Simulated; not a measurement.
# Effective band structure of LaAl2Ge2 with random displacements of 0.06 Å, part 2 of 2

Wanted: the spectral function A(k,E) of LaAl2Ge2 with random displacements of 0.06 Å along the parent's path. Spin–orbit coupling is left out of the bands unless a step names it.

DFT, LDA+U, plane-wave PAW, default files, scalar-relativistic.

So far: The starting structure; Unfolding onto the small cell.

## Step 2: Unfolding onto the small cell (continued)

Sums over each group's atoms; left-over states aren't shared out by site. Site centres, by row:

| group | element | shell | occupied states | centre of occupied part (eV) | centre up to the window's top (eV) |
| --- | --- | --- | --- | --- | --- |
| La | La | 6s | 1.639 | -6.322 | -3.75 |
| La | La | 5p | 22.75 | -17 | -17 |
| La | La | 5d | 9.534 | -3.096 | -0.3449 |
| La | La | 4f | 0.2969 | -2.848 | 1.155 |
| Ge | Ge | 4s | 10.42 | -8.48 | -6.772 |
| Ge | Ge | 4p | 24.63 | -3.533 | -2.814 |
| Ge | Ge | 3d | 79.96 | -24.4 | -24.39 |
| Al | Al | 3s | 6.859 | -6.077 | -3.327 |
| Al | Al | 3p | 14.43 | -4.847 | -2.723 |

Window up to 2.7 eV. Shell moments, by row:

| element | shell | occupied states an atom | centre of occupied part (eV) | rms width of occupied part (eV) | centre up to the window's top (eV) | rms width up to the window's top (eV) |
| --- | --- | --- | --- | --- | --- | --- |
| Al | 3s | 0.8573 | -6.077 | 3.031 | -3.327 | 4.389 |
| Al | 3p | 1.804 | -4.847 | 3.659 | -2.723 | 4.299 |
| Ge | 4s | 1.303 | -8.48 | 2.537 | -6.772 | 4.464 |
| Ge | 4p | 3.079 | -3.533 | 2.782 | -2.814 | 3.139 |
| Ge | 3d | 9.994 | -24.4 | 0.3534 | -24.39 | 0.5531 |
| La | 6s | 0.4098 | -6.322 | 3.795 | -3.75 | 4.957 |
| La | 5p | 5.686 | -17 | 0.2002 | -17 | 0.2002 |
| La | 6p* | 0.3668 | -4.67 | 3.296 | -0.8511 | 3.836 |
| La | 5d | 2.383 | -3.096 | 2.855 | -0.3449 | 3 |
| La | 4f | 0.07424 | -2.848 | 2.814 | 1.155 | 2.173 |

Recipe: projected DOS times atomic cross section and asymmetry factor (linear light, 30° from the polarisation), occupied states only, Fermi edge at 300 K, a Lorentzian width of 0.05 eV growing by 0 eV per eV of binding energy, and a resolution of 0.3 eV. Curves are cut 10 eV under the photon energy, above any shell that the free atom's threshold puts out of reach, or at the lower edge of the window: 11.2 eV at 21.2 eV, 26.3 eV at 100 eV, 26.3 eV at 250 eV, 26.3 eV at 1486.7 eV and 26.3 eV at 9251.7 eV. A star in tables and legends marks shells that hold the states left over by the projection (0.3 % of the filled ones), a stand-in for orbitals that the files don't project on. Matrix elements of the solid and inelastic losses aren't modelled, nor non-dipole terms, which matter above 3 keV.

Share of each shell in the spectrum's area (%), by photon energy:

| shell | 21.2 eV | 100 eV | 250 eV | 1486.7 eV | 9251.7 eV |
| --- | --- | --- | --- | --- | --- |
| Al 3s | 2.6 | 1.0 | 0.5 | 1.4 | 2.3 |
| Ge 4s | 0.0 | 1.4 | 0.8 | 4.5 | 18.8 |
| Ge 4p | 42.5 | 0.6 | 0.9 | 4.6 | 4.5 |
| Ge 3d | 0.0 | 93.3 | 94.9 | 66.7 | 8.6 |
| La 5p | 0.0 | 1.4 | 1.8 | 19.2 | 62.7 |
| La 5d | 53.4 | 0.2 | 0.3 | 3.0 | 2.0 |

Cross sections used, in Mb an electron:

| shell | 21.2 eV | 100 eV | 250 eV | 1486.7 eV | 9251.7 eV |
| --- | --- | --- | --- | --- | --- |
| Al 3s | 0.15 | 0.053 | 0.012 | 3.5e-4 | 2.9e-6 |
| Ge 4s | 0.0022 | 0.047 | 0.014 | 7.4e-4 | 1.6e-5 |
| Ge 4p | 0.73 | 0.016 | 0.0078 | 3.6e-4 | 2.3e-6 |
| Ge 3d | - | 0.77 | 0.29 | 0.0019 | 1.7e-6 |
| La 5p | - | 0.053 | 0.020 | 0.0016 | 2.8e-5 |
| La 5d | 3.4 | 0.011 | 0.010 | 6.5e-4 | 2.6e-6 |

States with weight above 0.08 nearest the zero at Γ of the zone, within the window kept, -9.0 to 3.0 eV (levels that the program groups as degenerate share a row):

| E (eV) | weight, total |
| --- | --- |
| -0.97 | 0.56 |
| -0.91 | 0.10 |
| -0.89 | 0.12 |
| -0.82 | 0.22 |
| -0.47 | 0.95 |
| -0.39 | 0.96 |
| 0.28 | 0.98 |
| 0.34 | 0.99 |
| 0.80 | 0.98 |
| 0.83 | 0.98 |

States with weight above 0.08 nearest the zero at M of the zone, within the window kept, -9.0 to 3.0 eV (levels that the program groups as degenerate share a row):

| E (eV) | weight, total |
| --- | --- |
| -2.78 | 0.98 |
| -2.57 | 0.98 |
| -2.35 | 0.29 |
| -2.28 | 0.35 |
| -2.25 | 0.38 |
| -1.05 | 0.93 |
| 1.76 | 0.82 |
| 1.82 | 0.12 |
| 2.03 | 0.73 |
| 2.06 | 0.20 |

States with weight above 0.08 nearest the zero at K of the zone, within the window kept, -9.0 to 3.0 eV (levels that the program groups as degenerate share a row):

| E (eV) | weight, total |
| --- | --- |
| -2.20 | 0.96 |
| 1.89 | 0.76 |
| 1.94 | 0.18 |
| 2.00 | 0.17 |
| 2.09 | 0.91 |
| 2.12 | 0.73 |
| 2.19 | 0.23 |
| 2.23 | 0.49 |
| 2.28 | 0.57 |
| 2.30 | 0.35 |

States with weight above 0.08 nearest the zero at A of the zone, within the window kept, -9.0 to 3.0 eV (levels that the program groups as degenerate share a row):

| E (eV) | weight, total |
| --- | --- |
| -2.74 | 0.08 |
| -2.72 | 0.82 |
| -1.75 | 0.96 |
| -1.72 | 0.98 |
| -1.61 | 0.97 |
| -1.56 | 0.98 |
| -0.76 | 0.95 |
| 0.50 | 0.99 |
| 0.56 | 0.98 |
| 0.71 | 0.99 |

At the Fermi level the DOS is 8.40 states/eV a cell, and on the broadened curves La 5d holds 39 % of the total there.

## Step 3: The host crystal

System of this step: LaAl2Ge2. The structure is trigonal, space group P-3m1 (No. 164). The conventional cell has a = 4.297 Å, b = 4.297 Å, c = 7.013 Å, α = 90.00°, β = 90.00°, γ = 120.00°. Nearest to La lie 6 Ge at 3.13 Å. Nearest to Ge lie 4 Al at 2.56 to 2.57 Å and 3 La at 3.13 Å. Nearest to Al lie 4 Ge at 2.56 to 2.57 Å. Farther neighbours are not listed.

The perfect host is the reference for the supercell.

Input file input.yaml:

```yaml
crystal:
  lattice:
    - [4.297, 0.0, 0.0]
    - [-2.1485, 3.7213111601, 0.0]
    - [0.0, 0.0, 7.013]
  atoms:
    - { symbol: La, position: [0.0, 0.0, 0.0] }
    - { symbol: Ge, position: [0.6666666667, 0.3333333333, 0.72808] }
    - { symbol: Ge, position: [0.3333333333, 0.6666666667, 0.27192] }
    - { symbol: Al, position: [0.6666666667, 0.3333333333, 0.3613] }
    - { symbol: Al, position: [0.3333333333, 0.6666666667, 0.6387] }
kpoints:
  mp_grid: { grid: [12, 12, 6] }
  band_path:
    path:
      - [0.0, 0.0, 0.0]
      - [0.5, 0.0, 0.0]
      - [0.333333, 0.333333, 0.0]
      - [0.0, 0.0, 0.0]
      - [0.0, 0.0, 0.5]
      - [0.5, 0.0, 0.5]
      - [0.333333, 0.333333, 0.5]
    npoints: 11
scf:
  occupations: { method: fermi_dirac, width: 0.05 }
  n_extra_bands: 12
hamiltonian:
  xc: lda
  pseudopotentials: { kind: paw }
  hubbard: [{ species: La, l: f, u_eff: 6 }]
output:
  forces: true
  stress: true
  dos:
    projected: true
    de: 0.05
    e_range: [-30, 12]
    nscf_kmesh: { grid: [18, 18, 8] }
  fatbands: true
```

Run with:

```
$ dft run input.yaml --threads 2 --pin off --max-ram 6144MiB --backend cpu --events-out ev --progress --plain --runs-dir out
```

Numbers of over 12 decimals in the logs are rounded to 6 here.

The program printed:

```text
[...]
Crystal: 5 atoms, lattice volume = 112.141 Å³
Basis set: ecut = 420 eV, 2189 PW (Γ)
Bands: 35, of which v1, the nominal top of the filled ones, is band 23 counted from 1 (22 counted from 0)
Symmetry: 12 space group operations
[...]
k-points: 100 of 864
[...]
SCF iter   1: F=—  HF=-15536.790207 eV  |F-HF|=—  |Δ(HF+E_count)|=         —  Δρ=3.77e-2  dr2=6.48e0  ethr=3.10e-3  ⟨swp⟩=6.0  Hψ=16118  notcnv=0
[...]
SCF iter   9: F=-15535.518079 eV  HF=-15535.518079 eV  |F-HF|=1.42e-9  |Δ(HF+E_count)|=   1.05e-8  Δρ=2.16e-6  dr2=6.69e-9  ethr=2.22e-10  ⟨swp⟩=10.6  Hψ=18856  notcnv=0
SCF 1 converged in 9 iterations: F = -15535.518079 eV  dr2 = 6.69e-9
[...]
NSCF: frozen V_eff on 67 k-points
[...]
SCF converged after 9 iterations
Free energy (F): -15535.518079 eV
[...]
Internal energy: -15535.506268 eV  (E = F + TS)
E sigma→0 (E₀):  -15535.512174 eV
Entropy (-TS):   -0.011812 eV (-2.362 meV/atom)
Fermi energy:    9.417010 eV
[...]
--- Forces (eV/Å), atoms counted from 1 ---
  atom   1  La     0.00000000     0.00000000     0.00000000
  atom   2  Ge    -0.00000000     0.00000000    -0.07953128
  atom   3  Ge     0.00000000    -0.00000000     0.07953128
  atom   4  Al     0.00000000     0.00000000     0.00782443
  atom   5  Al     0.00000000    -0.00000000    -0.00782443
  max |Σ_I F_I| component: 4.16e-17 eV/Å
--- Stress (GPa, compression-positive) ---
       -2.485643       0.000000      -0.000000
        0.000000      -2.485643      -0.000000
       -0.000000       0.000000      -2.929406
  P = ⅓ Tr σ = -2.6336 GPa (-26.336 kbar)
--- Band table (eV; the first three rows and the last of 100) ---
  k-point 0: bands = [... 19 lower, 8.4624, 9.0375, 9.0375, 9.7397, 9.7460, 10.2683, 10.2683, 10.6327, ... 8 higher]
  k-point 1: bands = [... 19 lower, 8.3626, 8.7467, 8.7467, 8.7887, 10.2063, 10.2067, 10.2067, 11.1794, ... 8 higher]
  k-point 2: bands = [... 19 lower, 7.4570, 8.2360, 8.2360, 8.6230, 10.0409, 10.0409, 10.2049, 11.9705, ... 8 higher]
  k-point 99: bands = [... 19 lower, 6.1521, 7.0700, 7.0700, 10.0383, 10.0383, 11.6715, 12.7102, 12.7102, ... 8 higher]
Occupation matrices written to <dir>
```

Run time: 36 s. Hardware: 2 threads of Arm Neoverse V2, shared host; peak memory 1.2 GiB; 71 s of CPU time.

Numbers from this step:

* free energy: -15535.5181 eV
* energy at zero smearing: -15535.5122 eV
* smearing term TS: 0.01181 eV
* Fermi energy: 9.417 eV
* symmetry operations: 12
* pressure: -2.634 GPa
* DOS at the Fermi level: 1.803 states/eV/cell

Electronic bands along the path, in eV, zero at the Fermi level; # counts the bands kept:

| point | #6 | #7 | #8 | #9 | #10 | #11 | #12 | #13 |
| --- | --- | --- | --- | --- | --- | --- | --- | --- |
| Γ | -0.95 | -0.37 | -0.37 | 0.33 | 0.34 | 0.86 | 0.86 | 1.22 |
| 0.45 of the way | -2.49 | -1.52 | -1.30 | -0.35 | 1.05 | 1.53 | 1.56 | 2.52 |
| M | -2.78 | -2.56 | -2.23 | -1.05 | 1.78 | 2.06 | 2.98 | 3.25 |
| 0.45 of the way | -2.66 | -2.54 | -2.16 | 0.25 | 1.91 | 2.25 | 2.85 | 2.90 |
| K | -2.43 | -2.43 | -2.17 | 1.96 | 2.11 | 2.11 | 2.31 | 2.31 |
| 0.45 of the way | -3.10 | -2.16 | -1.46 | 0.44 | 1.10 | 1.67 | 2.40 | 2.46 |
| Γ | -0.95 | -0.37 | -0.37 | 0.33 | 0.34 | 0.86 | 0.86 | 1.22 |
| 0.45 of the way | -1.31 | -0.85 | -0.85 | -0.76 | 0.73 | 0.73 | 0.81 | 2.06 |
| A | -1.64 | -1.64 | -1.64 | -0.78 | 0.56 | 0.56 | 0.77 | 2.92 |
| 0.45 of the way | -2.51 | -1.89 | -1.33 | -0.09 | 1.10 | 1.67 | 1.79 | 2.36 |
| L | -3.08 | -1.27 | -0.90 | -0.89 | 0.01 | 1.93 | 1.93 | 2.04 |
| 0.45 of the way | -2.96 | -2.29 | -1.44 | -0.26 | 1.01 | 1.31 | 2.62 | 3.02 |
| H | -3.26 | -2.34 | -2.34 | 0.63 | 0.63 | 2.26 | 3.30 | 3.30 |

Of the projections kept (La s, La d, La f, Ge s, Ge p, Al s, Al p, not projected), the largest for each band there; the rest of the weight can lie on other orbitals:

| point | #6 | #7 | #8 | #9 | #10 | #11 | #12 | #13 |
| --- | --- | --- | --- | --- | --- | --- | --- | --- |
| Γ | Al s 0.61 | Ge p 0.85 | Ge p 0.85 | La d 0.82 | Ge p 0.74 | La d 0.73 | La d 0.73 | Ge s 0.47 |
| M | Ge p 0.50 | Ge p 0.55 | Ge p 0.51 | La d 0.33 | La d 0.37 | Al p 0.45 | La d 0.40 | La d 0.93 |
| K | Ge p 0.46 | Ge p 0.46 | Ge p 0.63 | La d 0.31 | La d 0.59 | La d 0.59 | La d 0.44 | La d 0.44 |
| Γ | Al s 0.61 | Ge p 0.85 | Ge p 0.85 | La d 0.82 | Ge p 0.74 | La d 0.73 | La d 0.73 | Ge s 0.47 |
| A | Ge p 0.56 | Ge p 0.59 | Ge p 0.59 | Al s 0.60 | La d 0.66 | La d 0.66 | Al s 0.37 | La d 0.49 |
| L | Ge p 0.43 | Ge p 0.69 | Ge p 0.81 | La d 0.71 | Al p 0.43 | Al s 0.28 | Al p 0.41 | La d 0.63 |

The DOS has structure finer than the step of the table below, so its rows give means over 1 eV, whole bins alone (the curve runs from -25.9 to 3.62 eV). Peaks (eV: height): total -24.4: 200; Ge 4p -5.8: 1.20, -5.5: 0.980, -2.9: 2.20, -2.1: 1.89; Al 3p -8.9: 1.58, -2.9: 1.53, 2.7: 1.02, 3.4: 1.01; La 5d -1.8: 0.824, 0.2: 1.16, 0.8: 1.40, 2.2: 2.19; Ge 4s -8.9: 3.80.

* holds the states left over by the projection beside any projected weight of its own. DOS against E, zero at the Fermi level; means over each step; 7 of 11 lines; values in states/eV/cell:

| E (eV) | total | Ge 4p | Al 3p | La 5d | Ge 4s | Al 3s | La 6p* |
| --- | --- | --- | --- | --- | --- | --- | --- |
| -25 | 0 | 0 | 0 | 0 | 0 | 0 | 0 |
| -24 | 20.0 | 2.2e-4 | 0.00766 | 0.00298 | 4.0e-5 | 0.00321 | 0 |
| -23 | 0 | 0 | 0 | 0 | 0 | 0 | 0 |
| -22 | 0 | 0 | 0 | 0 | 0 | 0 | 0 |
| -21 | 0 | 0 | 0 | 0 | 0 | 0 | 0 |
| -20 | 0 | 0 | 0 | 0 | 0 | 0 | 0 |
| -19 | 0 | 0 | 0 | 0 | 0 | 0 | 0 |
| -18 | 0 | 0 | 0 | 0 | 0 | 0 | 0 |
| -17 | 6.00 | 0.141 | 0.0836 | 0.0146 | 0.0381 | 0.0125 | 0 |
| -16 | 0 | 0 | 0 | 0 | 0 | 0 | 0 |
| -15 | 0 | 0 | 0 | 0 | 0 | 0 | 0 |
| -14 | 0 | 0 | 0 | 0 | 0 | 0 | 0 |
| -13 | 0 | 0 | 0 | 0 | 0 | 0 | 0 |
| -12 | 0 | 0 | 0 | 0 | 0 | 0 | 0 |
| -11 | 0.409 | 0.0278 | 0.0474 | 0.00617 | 0.163 | 0.110 | 0.00912 |
| -10 | 1.35 | 0.0854 | 0.284 | 0.0777 | 0.600 | 0.233 | 0.0273 |
| -9 | 2.24 | 0.0286 | 0.564 | 0.126 | 1.31 | 0.0874 | 0.0615 |
| -8 | 0 | 0 | 1.9e-5 | 0 | 4.2e-5 | 0 | 2.8e-6 |
| -7 | 0 | 0 | 0 | 0 | 0 | 0 | 0 |
| -6 | 1.32 | 0.548 | 0.107 | 0.117 | 0.0410 | 0.453 | 0.0260 |
| -5 | 1.93 | 0.809 | 0.173 | 0.185 | 0.217 | 0.446 | 0.0335 |
| -4 | 1.29 | 0.542 | 0.384 | 0.0944 | 0.0914 | 0.117 | 0.0216 |
| -3 | 3.06 | 1.40 | 0.998 | 0.389 | 0.0457 | 0.0820 | 0.0577 |
| -2 | 3.31 | 1.74 | 0.661 | 0.712 | 0.0408 | 0.0330 | 0.0631 |
| -1 | 1.37 | 0.704 | 0.186 | 0.339 | 0.0248 | 0.0519 | 0.0340 |
| 0 | 1.55 | 0.262 | 0.253 | 0.692 | 0.0656 | 0.187 | 0.0599 |
| 1 | 2.67 | 0.328 | 0.522 | 1.07 | 0.147 | 0.334 | 0.145 |
| 2 | 4.06 | 0.418 | 0.803 | 1.57 | 0.261 | 0.445 | 0.254 |
| 3 | 4.46 | 0.493 | 0.909 | 1.44 | 0.229 | 0.292 | 0.347 |

The spectra weight each projected shell by its atomic cross section (Dirac–Hartree–Slater) and angular factor, for unpolarised light with the analyser at 54.7° from the beam. Broadening, on top of any smearing of the DOS itself: a Gaussian of 0.3 eV and a Lorentzian of 0.1 eV plus 0.03 times the binding energy (full widths), Fermi edge at 300 K. Curves are cut 10 eV under the photon energy, above any shell that the free atom's threshold puts out of reach, or at the lower edge of the window: 11.2 eV at 21.2 eV, 25.9 eV at 40.8 eV, 25.9 eV at 1486.7 eV, 25.9 eV at 8047.8 eV and 25.9 eV at 9251.7 eV. Dipole terms alone, which is rough above 3 keV; no background, satellites or final-state effects.

Share of each shell in the spectrum's area (%), by photon energy:

| shell | 21.2 eV | 40.8 eV | 1486.7 eV | 8047.8 eV | 9251.7 eV |
| --- | --- | --- | --- | --- | --- |
| La 5p | 0.0 | 35.0 | 16.6 | 59.1 | 61.2 |
| La 5d | 61.7 | 12.7 | 2.9 | 2.6 | 2.4 |
| Ge 4s | 0.0 | 2.3 | 3.6 | 14.6 | 15.6 |
| Ge 4p | 33.9 | 4.4 | 4.2 | 5.6 | 5.3 |
| Ge 3d | 0.0 | 37.4 | 71.0 | 15.2 | 12.5 |
| Al 3s | 2.0 | 2.9 | 1.1 | 1.9 | 1.9 |
| Al 3p | 1.9 | 4.2 | 0.3 | 0.1 | 0.1 |

At the Fermi level the DOS is 1.80 states/eV a cell, and on the broadened curves La 5d holds 45 % of the total there.

## Step 4: Outcome

| Item | Value |
| --- | --- |
| least gap of the main run, on its meshes and path | under 0.05 eV or none |
| weight of the stored levels near the edges (6 eV each way at most) held by levels of under half a state | 18 %, in 15.8 levels a point |
| strongest listed peak within 13 eV of the zero, at 1486.7 eV | 8.9 eV binding, mostly Ge 4s |
| strongest listed peak within 13 eV of the zero, at 21.2 eV | 1.8 eV binding, mostly La 5d |

What this shows: In LaAl2Ge2 with random displacements of 0.06 Å, 68 % of the unfolded weight of the stored levels near the edges (6 eV each way at most) lies in levels of weight 0.8 or more, which follow one band of the small cell, and 18 % in levels under 0.5 (counting the strongest levels, 40 or so a point); close or degenerate levels can share a band's weight without a visible splitting, and the cell has no clear gap on its mesh. At 21.2 eV the valence spectrum has its highest listed peaks within 10.8 eV at 0.1 eV (La 5d), 0.9 eV (La 5d), 1.8 eV (La 5d), 2.9 eV (Ge 4p) and 5.4 eV (Ge 4p). At 1486.7 eV the valence spectrum has its highest listed peaks within 13 eV at 1.8 eV (Ge 4p), 2.0 eV (Ge 4p), 3.0 eV (Ge 4p), 8.9 eV (Ge 4s) and 9.6 eV (Ge 4s), and the deeper Ge 3d line at 24.4 eV is higher still (without the spin–orbit splitting that a measurement shows). The shell named is the one with most of the intensity, cross sections included, not always the one with most states there. In the main run, from 1486.7 eV towards hard X-rays the Ge 4s share grows by 14 points, as its cross section falls more slowly with photon energy than those of the shells it gains on. Spin–orbit coupling is left out, which matters for the heavy atoms here. Point labels of the unfolded spectra are those of the small cell's ideal zone; band tables of other cells use their own zones, and a strained cell shifts the points a little. One cell of 20 atoms and one direction of each star were sampled; over many such cells the split levels would merge into broadened bands.

[Logs are printed without paths, hosts, clocks, repeated set-up lines and the standing remarks that a program may print on its own settings, such as how far it seeks lower states.]

[Hosts, paths, dates, database ids (printed as entryN), source tags and the programs' standing remarks are cut or masked in the printed files.]

[Maps of the electrostatic potential energy from the program leave out the sawtooth potential of an applied field or a dipole correction, so their vacuum need not be flat; work functions include it.]
